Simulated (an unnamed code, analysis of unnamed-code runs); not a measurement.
# Migration in NaTaO3 (Cmcm): V_O hop (3.2 Å), charge 0

How high is the barrier when O changes place in NaTaO3 (Cmcm)? The case: V_O hop (3.2 Å), charge 0, in a cell of 40 host atoms with 1 O taken out.

Calculated with the unnamed code; plane-wave PAW DFT, PBEsol; nudged elastic band between two relaxed defect structures.

### 1. The structure

The cell holds 39 atoms: 8 Na, 8 Ta and 23 O. Its edges and angles: a = 7.730 Å, b = 7.813 Å, c = 7.818 Å, α = 90.0°, β = 90.0°, γ = 90.0°. It derives from NaTaO3 (space group Cmcm). Nearest the centre at fractional (0.999, 0.500, 0.500): O34 at 1.60 Å, Na7 at 1.95 Å, Na5 at 1.95 Å, O27 at 2.28 Å, O31 at 2.28 Å, Ta14 at 2.74 Å, Ta10 at 2.74 Å, Ta9 at 2.75 Å.

The cell's shortest repeat is 7.7 Å.

### 2. Relaxation of the start point, charge 0

The ends come first: from an unrelaxed start the top is counted from too high an energy, and the barrier comes out too low. Small random displacements break the symmetry of the ideal sites, so that the defect can distort if it gains by it.

The input, q0.start/input.yaml:

```yaml
crystal:
  lattice:
    - [7.73046221, 0.0, 0.0]
    - [0.0, 7.81271667, 0.0]
    - [0.0, 0.0, 7.81842712]
  atoms:
    - { symbol: Na, position: [0.0, 0.01057051, 0.25] }
    - { symbol: Na, position: [0.5, 0.51057051, 0.25] }
    - { symbol: Na, position: [0.0, 0.98942949, 0.75] }
    - { symbol: Na, position: [0.5, 0.48942949, 0.75] }
    - { symbol: Na, position: [0.0, 0.50321817, 0.25] }
    - { symbol: Na, position: [0.5, 0.00321817, 0.25] }
    - { symbol: Na, position: [0.0, 0.49678183, 0.75] }
    - { symbol: Na, position: [0.5, 0.99678183, 0.75] }
    - { symbol: Ta, position: [0.25, 0.75, 0.5] }
    - { symbol: Ta, position: [0.75, 0.25, 0.5] }
    - { symbol: Ta, position: [0.25, 0.75, 0.0] }
    - { symbol: Ta, position: [0.75, 0.25, 0.0] }
    - { symbol: Ta, position: [0.25, 0.25, 0.5] }
    - { symbol: Ta, position: [0.75, 0.75, 0.5] }
    - { symbol: Ta, position: [0.25, 0.25, 0.0] }
    - { symbol: Ta, position: [0.75, 0.75, 0.0] }
    - { symbol: O, position: [0.21061293, 0.24381147, 0.25] }
    - { symbol: O, position: [0.71061293, 0.74381147, 0.25] }
    - { symbol: O, position: [0.28938707, 0.25618853, 0.75] }
    - { symbol: O, position: [0.78938707, 0.75618853, 0.75] }
    - { symbol: O, position: [0.21061293, 0.75618853, 0.75] }
    - { symbol: O, position: [0.71061293, 0.25618853, 0.75] }
    - { symbol: O, position: [0.28938707, 0.74381147, 0.25] }
    - { symbol: O, position: [0.78938707, 0.24381147, 0.25] }
    - { symbol: O, position: [0.0, 0.78974805, 0.03856948] }
    - { symbol: O, position: [0.5, 0.28974805, 0.03856948] }
    - { symbol: O, position: [0.0, 0.21025195, 0.53856948] }
    - { symbol: O, position: [0.5, 0.71025195, 0.53856948] }
    - { symbol: O, position: [0.0, 0.21025195, 0.96143052] }
    - { symbol: O, position: [0.5, 0.71025195, 0.96143052] }
    - { symbol: O, position: [0.0, 0.78974805, 0.46143052] }
    - { symbol: O, position: [0.5, 0.28974805, 0.46143052] }
    - { symbol: O, position: [0.29140369, 0.0, 0.5] }
    - { symbol: O, position: [0.79140369, 0.5, 0.5] }
    - { symbol: O, position: [0.20859631, 0.5, 0.0] }
    - { symbol: O, position: [0.70859631, 0.0, 0.0] }
    - { symbol: O, position: [0.70859631, 0.0, 0.5] }
    - { symbol: O, position: [0.29140369, 0.0, 0.0] }
    - { symbol: O, position: [0.79140369, 0.5, 0.0] }
basis:
  ecutwfc: 420
  xc_grid: 2
hamiltonian:
  xc: pbesol
kpoints:
  mp_grid: { grid: [1, 1, 1], shift: [0.25, 0.25, 0.25] }
scf:
  occupations: { method: fixed }
  max_iter: 60
output:
  forces: true
relax:
  f_tol: 0.02
  max_steps: 70
  random_displacement: { amplitude: 0.03, seed: 6865 }
```

Started as:

```sh
$ dft run input.yaml --threads 4 --pin off --max-ram 7536MiB --backend cpu --events-out ev --progress --plain --runs-dir out
```

Numbers of over 12 decimals in the logs are rounded to 6 here.

Output:

```text
[... repeated set-up lines and file paths are left out, and long positions are rounded to six places ...]
The last accepted step is kept in <dir> (removed where the run ends without a failure and the disk answers)
Engine: dft, aarch64-unknown-linux-gnu
Pseudopotentials: kind: paw
Pseudopotential: Na, paw, valence charge 9, recommended cutoff 420 eV (normal), Na.paw
Pseudopotential: Ta, paw, valence charge 13, recommended cutoff 420 eV (normal), Ta.paw
Pseudopotential: O, paw, valence charge 6, recommended cutoff 420 eV (normal), O.paw
Functional definition: PBEsol
  exchange = pbesol_x
  correlation = pbesol_c
Crystal: 39 atoms, lattice volume = 472.201 Å³
Basis set: ecut = 420 eV, 9201 PW (Γ), exchange–correlation on 108×108×108 points (8 copies of the dense FFT grid, shifted against one another)
Bands: 196, of which v1, the nominal top of the filled ones, is band 157 counted from 1 (156 counted from 0)
Symmetry: 1 space group operations
k-points: 1
Non-local potential: Na, projectors of the file, l = 0: 3, l = 1: 2, l = 2: 1
Non-local potential: Ta, projectors of the file, l = 0: 3, l = 1: 2, l = 2: 2, l = 3: 1
Non-local potential: O, projectors of the file, l = 0: 2, l = 1: 2, l = 2: 1
PAW form: soft (Blöchl's): semilocal exchange-correlation on the pseudo side does not see the compensation charge
PAW frozen core: Na, regenerated for the run's functional, and the local potential with it (the file was generated under x = pbe(κ = 0.804, μ = 0.219515), c = pbe(β = 0.066725))
PAW frozen core: Ta, regenerated for the run's functional, and the local potential with it (the file was generated under x = pbe(κ = 0.804, μ = 0.219515), c = pbe(β = 0.066725))
PAW frozen core: O, regenerated for the run's functional, and the local potential with it (the file was generated under x = pbe(κ = 0.804, μ = 0.219515), c = pbe(β = 0.066725))
PAW one-centre angular grid: Na, 110 points (default); XC on 64 Gauss nodes
PAW one-centre angular grid: Ta, 590 points (default); XC on 64 Gauss nodes
PAW one-centre angular grid: O, 110 points (default); XC on 64 Gauss nodes
Initial density: superposition of atomic densities (neutral atoms: chi_scale 0, normalization atom), corrected by the library's trained network
Initial wavefunctions: pseudopotential atomic-orbital guess
Functional: x = pbesol(κ = 0.804, μ = 0.123457), c = pbesol(β = 0.046)
SCF iter   1: F=—  HF=-103201.442606 eV  |F-HF|=—  |Δ(HF+E_count)|=         —  Δρ=1.98e-2  dr2=2.48e0  ethr=1.77e-3  ⟨swp⟩=4.0  Hψ=633  notcnv=0  defer=33
preconditioner: auto → Resta (q_TF=auto, 2.549 Å⁻¹)  ε∞=4.0  [insulator: Δε(μ)=0.859 eV  Ē_g=14.998 eV  n_scr=138 (ndim 8)  ℏωp=26.1 eV  f_vac=0.019  ε∞_Penn≈4.0]
SCF iter   2: F=—  HF=-103200.914863 eV  |F-HF|=—  |Δ(HF+E_count)|=   5.28e-1  Δρ=7.05e-3  dr2=2.87e-1  ethr=7.90e-4  ⟨swp⟩=2.0  Hψ=283  notcnv=0  defer=36
SCF iter   3: F=—  HF=-103200.854301 eV  |F-HF|=—  |Δ(HF+E_count)|=   6.06e-2  Δρ=2.65e-3  dr2=7.18e-2  ethr=9.15e-5  ⟨swp⟩=2.0  Hψ=284  notcnv=0  defer=37
SCF iter   4: F=—  HF=-103200.835803 eV  |F-HF|=—  |Δ(HF+E_count)|=   1.85e-2  Δρ=1.14e-3  dr2=1.22e-2  ethr=2.29e-5  ⟨swp⟩=3.0  Hψ=286  notcnv=0  defer=37
SCF iter   5: F=—  HF=-103200.833204 eV  |F-HF|=—  |Δ(HF+E_count)|=   2.60e-3  Δρ=5.87e-4  dr2=1.57e-3  ethr=3.88e-6  ⟨swp⟩=2.0  Hψ=235  notcnv=0  defer=37
SCF iter   6: F=—  HF=-103200.833717 eV  |F-HF|=—  |Δ(HF+E_count)|=   5.13e-4  Δρ=2.11e-4  dr2=2.53e-4  ethr=5.01e-7  ⟨swp⟩=2.0  Hψ=290  notcnv=0  defer=37
SCF iter   7: F=—  HF=-103200.833693 eV  |F-HF|=—  |Δ(HF+E_count)|=   2.49e-5  Δρ=6.43e-5  dr2=3.63e-5  ethr=8.06e-8  ⟨swp⟩=2.0  Hψ=242  notcnv=0  defer=37
SCF iter   8: F=—  HF=-103200.833693 eV  |F-HF|=—  |Δ(HF+E_count)|=   1.61e-7  Δρ=4.29e-5  dr2=1.17e-5  ethr=3.18e-9  ⟨swp⟩=4.0  Hψ=582  notcnv=0
SCF iter   9: F=-103200.833690 eV  HF=-103200.833692 eV  |F-HF|=1.32e-6  |Δ(HF+E_count)|=   9.85e-7  Δρ=1.59e-5  dr2=2.01e-6  ethr=3.18e-9  ⟨swp⟩=4.0  Hψ=550  notcnv=0
SCF 1 converged in 9 iterations: F = -103200.833690 eV  dr2 = 2.01e-6
  greatest PAW one-centre occupation: 1.000 electrons in one spin orbital (limit 2), on the Ta atom at site 11 (counted from 0), in its partial waves of l = 0
relax step   1: F+E_penalty+E_count = -103200.83369036 eV  Δ(F+E_penalty+E_count) = +0.000e0 eV  max|allowed force component| = 1.198e0 eV/Å  Δτ_max = 0.0000 Å  (9 SCF iters, dr2 threshold 1.00e-5 eV, accepted)
[... the SCF cycles and remarks between the steps are left out from here to the last step ...]
relax step   2: F+E_penalty+E_count = -103201.15980993 eV  Δ(F+E_penalty+E_count) = -3.261e-1 eV  max|allowed force component| = 5.218e-1 eV/Å  Δτ_max = 0.0742 Å  (6 SCF iters, dr2 threshold 8.97e-5 eV, accepted)
relax step   3: F+E_penalty+E_count = -103201.23344673 eV  Δ(F+E_penalty+E_count) = -7.364e-2 eV  max|allowed force component| = 4.254e-1 eV/Å  Δτ_max = 0.1025 Å  (7 SCF iters, dr2 threshold 1.70e-5 eV, accepted)
relax step   4: F+E_penalty+E_count = -103201.26915935 eV  Δ(F+E_penalty+E_count) = -3.571e-2 eV  max|allowed force component| = 2.423e-1 eV/Å  Δτ_max = 0.0341 Å  (5 SCF iters, dr2 threshold 3.43e-5 eV, accepted)
relax step   5: F+E_penalty+E_count = -103201.23847202 eV  Δ(F+E_penalty+E_count) = +3.069e-2 eV  max|allowed force component| = 7.693e-1 eV/Å  Δτ_max = 0.1240 Å  (7 SCF iters, dr2 threshold 1.91e-5 eV, rejected (line search))
relax step   6: F+E_penalty+E_count = -103201.31256578 eV  Δ(F+E_penalty+E_count) = -4.341e-2 eV  max|allowed force component| = 1.243e-1 eV/Å  Δτ_max = 0.0605 Å  (9 SCF iters, accepted)
relax step   7: F+E_penalty+E_count = -103201.30448153 eV  Δ(F+E_penalty+E_count) = +8.084e-3 eV  max|allowed force component| = 5.850e-1 eV/Å  Δτ_max = 0.1000 Å  (7 SCF iters, dr2 threshold 4.07e-6 eV, rejected (line search))
relax step   8: F+E_penalty+E_count = -103201.33062245 eV  Δ(F+E_penalty+E_count) = -1.806e-2 eV  max|allowed force component| = 7.311e-2 eV/Å  Δτ_max = 0.0500 Å  (9 SCF iters, accepted)
relax step   9: F+E_penalty+E_count = -103201.34370127 eV  Δ(F+E_penalty+E_count) = -1.308e-2 eV  max|allowed force component| = 1.713e-1 eV/Å  Δτ_max = 0.0487 Å  (7 SCF iters, dr2 threshold 1.41e-6 eV, accepted)
relax step  10: F+E_penalty+E_count = -103201.34250091 eV  Δ(F+E_penalty+E_count) = +1.200e-3 eV  max|allowed force component| = 4.712e-1 eV/Å  Δτ_max = 0.0729 Å  (6 SCF iters, dr2 threshold 1.01e-5 eV, rejected (line search))
relax step  11: F+E_penalty+E_count = -103201.35384816 eV  Δ(F+E_penalty+E_count) = -1.015e-2 eV  max|allowed force component| = 8.924e-2 eV/Å  Δτ_max = 0.0356 Å  (8 SCF iters, accepted)
relax step  12: F+E_penalty+E_count = -103201.35915361 eV  Δ(F+E_penalty+E_count) = -5.305e-3 eV  max|allowed force component| = 1.066e-1 eV/Å  Δτ_max = 0.0362 Å  (6 SCF iters, dr2 threshold 2.16e-6 eV, accepted)
relax step  13: F+E_penalty+E_count = -103201.35736373 eV  Δ(F+E_penalty+E_count) = +1.790e-3 eV  max|allowed force component| = 6.929e-2 eV/Å  Δτ_max = 0.0563 Å  (7 SCF iters, dr2 threshold 3.09e-6 eV, rejected (line search))
relax step  14: F+E_penalty+E_count = -103201.36124490 eV  Δ(F+E_penalty+E_count) = -2.091e-3 eV  max|allowed force component| = 3.749e-2 eV/Å  Δτ_max = 0.0274 Å  (8 SCF iters, accepted)
SCF iter   1: F=—  HF=-103201.361052 eV  |F-HF|=—  |Δ(HF+E_count)|=         —  Δρ=1.26e-3  dr2=4.23e-3  ethr=3.16e-5  ⟨swp⟩=3.0  Hψ=306  notcnv=0  defer=37
SCF iter   2: F=—  HF=-103201.360474 eV  |F-HF|=—  |Δ(HF+E_count)|=   5.78e-4  Δρ=6.87e-4  dr2=1.33e-3  ethr=1.35e-6  ⟨swp⟩=2.0  Hψ=211  notcnv=0  defer=37
SCF iter   3: F=—  HF=-103201.360296 eV  |F-HF|=—  |Δ(HF+E_count)|=   1.78e-4  Δρ=3.31e-4  dr2=4.93e-4  ethr=4.23e-7  ⟨swp⟩=2.0  Hψ=277  notcnv=0  defer=36
SCF iter   4: F=—  HF=-103201.360216 eV  |F-HF|=—  |Δ(HF+E_count)|=   8.03e-5  Δρ=6.36e-5  dr2=1.72e-5  ethr=1.57e-7  ⟨swp⟩=2.0  Hψ=246  notcnv=0  defer=33
SCF iter   5: F=—  HF=-103201.361525 eV  |F-HF|=—  |Δ(HF+E_count)|=   1.31e-3  Δρ=2.33e-5  dr2=2.91e-6  ethr=5.49e-9  ⟨swp⟩=2.0  Hψ=304  notcnv=0  defer=33
SCF iter   6: F=—  HF=-103201.361525 eV  |F-HF|=—  |Δ(HF+E_count)|=   5.58e-7  Δρ=1.07e-5  dr2=5.46e-7  ethr=9.28e-10  ⟨swp⟩=2.0  Hψ=246  notcnv=0  defer=33
SCF iter   7: F=—  HF=-103201.361525 eV  |F-HF|=—  |Δ(HF+E_count)|=   7.94e-8  Δρ=5.81e-6  dr2=1.56e-7  ethr=1.74e-10  ⟨swp⟩=2.0  Hψ=256  notcnv=0  defer=33
SCF iter   8: F=-103201.361525 eV  HF=-103201.361525 eV  |F-HF|=5.22e-9  |Δ(HF+E_count)|=   4.47e-9  Δρ=1.25e-6  dr2=8.57e-9  ethr=3.18e-11  ⟨swp⟩=4.0  Hψ=554  notcnv=0
SCF 15 converged in 8 iterations: F = -103201.361525 eV  dr2 = 8.57e-9
relax step  15: F+E_penalty+E_count = -103201.36152524 eV  Δ(F+E_penalty+E_count) = -2.803e-4 eV  max|allowed force component| = 1.850e-2 eV/Å  Δτ_max = 0.0281 Å  (8 SCF iters, accepted)
SCF converged after 8 iterations
Free energy (F): -103201.361525 eV
Harris-Foulkes:  -103201.361525 eV  (|F-HF|=5.22e-9)
Internal energy: -103201.361525 eV  (E = F + TS)
E sigma→0 (E₀):  -103201.361525 eV
Fermi energy:    10.257009 eV
--- Per-component energies (eV) ---
  E_band       = -3191.430741
  E_kinetic    = 7900.763181
  E_local      = -23237.932540  (includes V_loc(G=0)·N_el)
  E_nonlocal   = 2173.288874
  E_hartree    = 8100.902603
  E_xc         = -3715.336534
  E_vxc        = -4173.236237  (∫ρ·V_xc dr)
  E_paw        = -71714.182845  (= ΣΔE_a)
  E_vpaw       = -2056.176163  (= ΣTr[D̂ρ^β])
  E_aug_tail   = 0.056129  (compensation charges beyond the density's cutoff)
  E_ewald      = -22711.878737
  E_core_change = 2.958344  (= ΣΔE_core)
  E_smearing   = -0.000000  (= −TS)
  E_closure    = -0.000000  (closes the sum)
  Σ components = -103201.361525   (vs F -103201.361525, Δ=0.00e0)
--- Forces (eV/Å), atoms counted from 1 ---
  atom   1  Na    -0.00482392     0.00621875     0.00521371
  atom   2  Na     0.00305720     0.00048202    -0.00552943
  atom   3  Na    -0.00204340    -0.00198354    -0.00084178
  atom   4  Na     0.00416974     0.00376601     0.00186958
  atom   5  Na    -0.00479728    -0.00308176     0.00150039
  atom   6  Na    -0.00008346    -0.00087448     0.00128722
  atom   7  Na     0.00351854    -0.00064831     0.00254217
  atom   8  Na    -0.00091937     0.00283399     0.00013079
  atom   9  Ta    -0.01518504     0.01009233     0.01087791
  atom  10  Ta     0.01377721     0.00340299     0.00724243
  atom  11  Ta     0.00283789    -0.00742724     0.00257017
  atom  12  Ta     0.00020914     0.00996374     0.00630710
  atom  13  Ta     0.00186312    -0.01267612     0.00829429
  atom  14  Ta     0.01226376     0.00852919    -0.00609137
  atom  15  Ta     0.00877344     0.01045119    -0.01081240
  atom  16  Ta    -0.00285603    -0.00622916     0.00663953
  atom  17  O      0.00642884    -0.01209871     0.00390449
  atom  18  O     -0.00701125     0.00508017     0.00483977
  atom  19  O      0.00347150     0.00439095     0.00816449
  atom  20  O     -0.00155127    -0.00436793    -0.00282081
  atom  21  O      0.00086062    -0.01008395    -0.01849929
  atom  22  O      0.00010627     0.00578282    -0.00308400
  atom  23  O      0.00794311    -0.00085030    -0.00589624
  atom  24  O      0.00016188    -0.00459808    -0.00263401
  atom  25  O      0.00135728    -0.00279877    -0.00096680
  atom  26  O      0.00127827    -0.00207268     0.00181644
  atom  27  O      0.00861757     0.00686766    -0.00415315
  atom  28  O     -0.00842590    -0.00536821    -0.00459916
  atom  29  O     -0.00060700    -0.00278683    -0.00283613
  atom  30  O      0.00090368     0.00117372     0.00012766
  atom  31  O     -0.00929024     0.00019363     0.00105994
  atom  32  O     -0.01454781     0.01140656    -0.00006385
  atom  33  O     -0.00836982     0.00226469    -0.00700574
  atom  34  O      0.00294477    -0.00060829    -0.00294204
  atom  35  O     -0.00188339     0.00093133     0.00191674
  atom  36  O     -0.00513844    -0.00316571    -0.00094959
  atom  37  O     -0.00574080    -0.01217662     0.00210905
  atom  38  O      0.00260785     0.00022943    -0.00011753
  atom  39  O      0.00614809    -0.00017171     0.00143076
  max |Σ_I F_I| component: 2.54e-5 eV/Å
--- Relaxed structure (15 steps of the walk, 11 accepted, 0 SCFs on fresh bases) ---
  F+E_penalty+E_count = -103201.36152524 eV   max|allowed force component| = 1.850e-2 eV/Å
  atoms:
    - { symbol: Na, position: [0.004440, 0.004778, 0.248759] }
    - { symbol: Na, position: [0.507186, 0.508047, 0.255237] }
    - { symbol: Na, position: [-0.015598, 0.990322, 0.755171] }
    - { symbol: Na, position: [0.489895, 0.488972, 0.753987] }
    - { symbol: Na, position: [0.005759, 0.514610, 0.249779] }
    - { symbol: Na, position: [0.509525, 0.009206, 0.245880] }
    - { symbol: Na, position: [-0.009196, 0.489661, 0.753846] }
    - { symbol: Na, position: [0.495753, 0.995787, 0.754018] }
    - { symbol: Ta, position: [0.258812, 0.754789, 0.511601] }
    - { symbol: Ta, position: [0.739797, 0.249780, 0.501213] }
    - { symbol: Ta, position: [0.251714, 0.749650, 0.011811] }
    - { symbol: Ta, position: [0.748807, 0.250274, 0.003154] }
    - { symbol: Ta, position: [0.240137, 0.245334, 0.492005] }
    - { symbol: Ta, position: [0.755899, 0.746973, 0.500952] }
    - { symbol: Ta, position: [0.248285, 0.252034, -0.006271] }
    - { symbol: Ta, position: [0.749515, 0.749800, 0.000970] }
    - { symbol: O, position: [0.204351, 0.272439, 0.250670] }
    - { symbol: O, position: [0.711281, 0.770435, 0.251774] }
    - { symbol: O, position: [0.286237, 0.241989, 0.746936] }
    - { symbol: O, position: [0.791568, 0.728726, 0.751965] }
    - { symbol: O, position: [0.218058, 0.772603, 0.749477] }
    - { symbol: O, position: [0.716850, 0.280484, 0.751376] }
    - { symbol: O, position: [0.284335, 0.722560, 0.252930] }
    - { symbol: O, position: [0.779820, 0.216021, 0.251234] }
    - { symbol: O, position: [-0.000202, 0.784015, 0.038193] }
    - { symbol: O, position: [0.498004, 0.282668, 0.038103] }
    - { symbol: O, position: [0.001561, 0.220346, 0.539329] }
    - { symbol: O, position: [0.501671, 0.707587, 0.540661] }
    - { symbol: O, position: [-0.001670, 0.215183, 0.963784] }
    - { symbol: O, position: [0.500095, 0.715411, 0.964561] }
    - { symbol: O, position: [0.004865, 0.775699, 0.467058] }
    - { symbol: O, position: [0.498033, 0.282683, 0.462889] }
    - { symbol: O, position: [0.296633, -0.000493, 0.469935] }
    - { symbol: O, position: [0.785107, 0.498662, 0.472900] }
    - { symbol: O, position: [0.213443, 0.500731, -0.021502] }
    - { symbol: O, position: [0.715189, -0.000590, -0.025938] }
    - { symbol: O, position: [0.719082, -0.000615, 0.528537] }
    - { symbol: O, position: [0.283341, -0.000102, 0.020670] }
    - { symbol: O, position: [0.783171, 0.499149, 0.028695] }
```

It took 46 s on 4 threads of Arm Neoverse V2, shared host; peak memory 0.78 GiB.

Step by step:

| step | energy less that of the first step (eV) | largest force component (eV/Å) |
| --- | --- | --- |
| 1 | 0.0000 | 1.1978 |
| 2 | -0.3261 | 0.5218 |
| 3 | -0.3998 | 0.4254 |
| 4 | -0.4355 | 0.2423 |
| 5 | -0.4048 | 0.7693 |
| 6 | -0.4789 | 0.1243 |
| 7 | -0.4708 | 0.5850 |
| 8 | -0.4969 | 0.0731 |
| 9 | -0.5100 | 0.1713 |
| 10 | -0.5088 | 0.4712 |
| 11 | -0.5202 | 0.0892 |
| 12 | -0.5255 | 0.1066 |
| 13 | -0.5237 | 0.0693 |
| 14 | -0.5276 | 0.0375 |
| 15 | -0.5278 | 0.0185 |

Relaxation steps 5, 7, 10, 13 were tried and not accepted.

The atoms that moved most (Å, from the sites as typed, ahead of the random displacement, the mean shift of all atoms taken out):

| atom | dx | dy | dz | length |
| --- | --- | --- | --- | --- |
| O33 | 0.044 | -0.001 | -0.240 | 0.244 |
| O37 | 0.085 | -0.002 | 0.218 | 0.234 |
| O17 | -0.044 | 0.227 | 0.000 | 0.231 |
| O39 | -0.060 | -0.004 | 0.219 | 0.227 |
| O24 | -0.070 | -0.214 | 0.004 | 0.225 |
| O34 | -0.045 | -0.008 | -0.217 | 0.222 |
| O36 | 0.055 | -0.002 | -0.208 | 0.215 |
| O20 | 0.021 | -0.212 | 0.010 | 0.213 |

The relaxed structure:

```xyz
39
Lattice="7.7305 0.0000 0.0000 0.0000 7.8127 0.0000 0.0000 0.0000 7.8184" Properties=species:S:1:pos:R:3 pbc="T T T"
Na    0.0343    0.0373    1.9449
Na    3.9208    3.9692    1.9955
Na   -0.1206    7.7371    5.9043
Na    3.7871    3.8202    5.8950
Na    0.0445    4.0205    1.9529
Na    3.9389    0.0719    1.9224
Na   -0.0711    3.8256    5.8939
Na    3.8324    7.7798    5.8952
Ta    2.0007    5.8970    3.9999
Ta    5.7190    1.9515    3.9187
Ta    1.9459    5.8568    0.0923
Ta    5.7886    1.9553    0.0247
Ta    1.8564    1.9167    3.8467
Ta    5.8434    5.8359    3.9167
Ta    1.9194    1.9691   -0.0490
Ta    5.7941    5.8580    0.0076
O     1.5797    2.1285    1.9598
O     5.4985    6.0192    1.9685
O     2.2127    1.8906    5.8399
O     6.1192    5.6933    5.8792
O     1.6857    6.0361    5.8597
O     5.5416    2.1913    5.8746
O     2.1980    5.6452    1.9775
O     6.0284    1.6877    1.9643
O    -0.0016    6.1253    0.2986
O     3.8498    2.2084    0.2979
O     0.0121    1.7215    4.2167
O     3.8781    5.5282    4.2271
O    -0.0129    1.6812    7.5353
O     3.8660    5.5893    7.5413
O     0.0376    6.0603    3.6517
O     3.8500    2.2085    3.6191
O     2.2931   -0.0039    3.6742
O     6.0692    3.8959    3.6973
O     1.6500    3.9121   -0.1681
O     5.5287   -0.0046   -0.2028
O     5.5588   -0.0048    4.1323
O     2.1904   -0.0008    0.1616
O     6.0543    3.8997    0.2244
```

Neighbours of O34 at the end:

| atom | distance (Å) |
| --- | --- |
| Ta14 | 1.965 |
| Ta10 | 1.988 |
| Na5 | 2.443 |
| Na7 | 2.713 |
| Na2 | 2.742 |
| O31 | 2.752 |
| O28 | 2.783 |
| O32 | 2.789 |
| O27 | 2.792 |
| O18 | 2.797 |
| O24 | 2.807 |
| O22 | 2.815 |
| O20 | 2.827 |

This step gave:

```yaml
free_energy: -103201.3615 eV
largest_move_from_the_ideal_geometry_of_this_structure_a_common_shift_of_the_far_atoms_taken_out: 0.2551 Å
```

The relaxation gained 0.528 eV and ended with a largest force component of 0.018 eV/Å.

(Part 1 of 4 ends here.)

[Logs are printed without paths, hosts, clocks, repeated set-up lines and the standing remarks that a program may print on its own settings, such as how far it seeks lower states.]

[Hosts, paths, dates, database ids (printed as entryN), source tags and the programs' standing remarks are cut or masked in the printed files.]
